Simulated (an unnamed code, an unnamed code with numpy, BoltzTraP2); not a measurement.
## Zn2SeS: Seebeck coefficient, 900 K against p-type doping, fitted and tested on a withheld row

System: Zn2SeS, 2 Zn, 1 Se and 1 S in the cell, space group R3m. Cell as run: a = 6.694, b = 6.694, c = 6.694 Å, angles 33.5, 33.5, 33.5°, 4 atoms. From the study “Band extrema and thermoelectric coefficients of Zn2SeS”.

Method: DFT PBEsol+D4, scalar-relativistic, plane waves, PAW (unnamed code). Settings shared by all rows: cutoff 420 eV. Semilocal functionals usually give gaps that are too small, and light masses that are too light along with them. Spin–orbit coupling is left out, which can shift and split bands of the heavier elements.

Boltzmann transport in rigid bands with a constant relaxation time, without phonon drag. Mean of the diagonal.

Computed values, one withheld:

| p-type doping (cm⁻³) | Seebeck coefficient, 900 K (μV/K) |
| --- | --- |
| 1.000e17 | 885.9 |
| 1.000e18 | 697.4 |
| 3.000e18 | 603.0 |
| 1.000e19 | 499.5 |
| 3.000e19 | ? |
| 1.000e20 | 305.3 |
| 3.000e20 | 219.3 |
| 1.000e21 | 139.5 |

**Question.** What Seebeck coefficient, 900 K should the row at p-type doping = 3.000e19 cm⁻³ hold? Fit a suitable law to the other rows.

**Law.** For a non-degenerate semiconductor the Seebeck coefficient moves by (k/e) ln 10 = 198 μV/K for each decade of carriers, a straight line in log10 n. Only rows with |S| over 200 μV/K (a picked bound, near the onset of degeneracy) and past any maximum of |S| are used. In symbols, S = c0 + c1 log10 n, with Seebeck coefficient, 900 K in μV/K.

**Fit.** Least squares on 6 rows: the means are 18.8257 for log10 n and 535.067 for the value; the sums about the means are Sxx = 8.27271 and Sxy = -1595.68. So c1 = Sxy/Sxx = -192.885 and c0 = 535.067 − c1 × 18.8257 = 4166.26.

| p-type doping (cm⁻³) | log10 n | computed | fit | computed − fit |
| --- | --- | --- | --- | --- |
| 1.000e17 | 17 | 885.9 | 887.22 | -1.32 |
| 1.000e18 | 18 | 697.4 | 694.33 | 3.07 |
| 3.000e18 | 18.477 | 603.0 | 602.32 | 0.68 |
| 1.000e19 | 19 | 499.5 | 501.45 | -1.95 |
| 1.000e20 | 20 | 305.3 | 308.56 | -3.26 |
| 3.000e20 | 20.477 | 219.3 | 216.55 | 2.75 |

The slope is -193 μV/K a decade, 97 % of the non-degenerate 198.

**Prediction.** At p-type doping = 3.000e19 cm⁻³, log10 n = 19.477, so the law predicts 409.44 μV/K. The computed value is 405.8 μV/K, 3.64 below the prediction (0.9 % of it). The row lies between fitted rows, so this is an interpolation. The miss is 1.5 times the rms residual of the fit, 2.37.

Measured cost of this study's runs, whether or not they are used above (unnamed code, PBEsol+D4, Zn2SeS, 4 atoms, cutoff 420 eV), all on 2 threads of Intel Xeon Platinum 8488C (Sapphire Rapids), shared host:

| run | k-mesh | dense mesh | runs | wall time |
| --- | --- | --- | --- | --- |
| SCF | 6×6×6 | – | 1 | 2.6 s |
| cell relaxation | 9×9×9 | – | 2 | 20 to 36 s each |
| SCF, dense-mesh levels and bands, from a saved state | 9×9×9 | 18×18×18 | 1 | 38 s |
| SCF and states at listed k-points, from a saved state | 9×9×9 | – | 1 | 12 s |

[Hosts, paths, dates, database ids (printed as entryN), source tags and the programs' standing remarks are cut or masked in the printed files.]
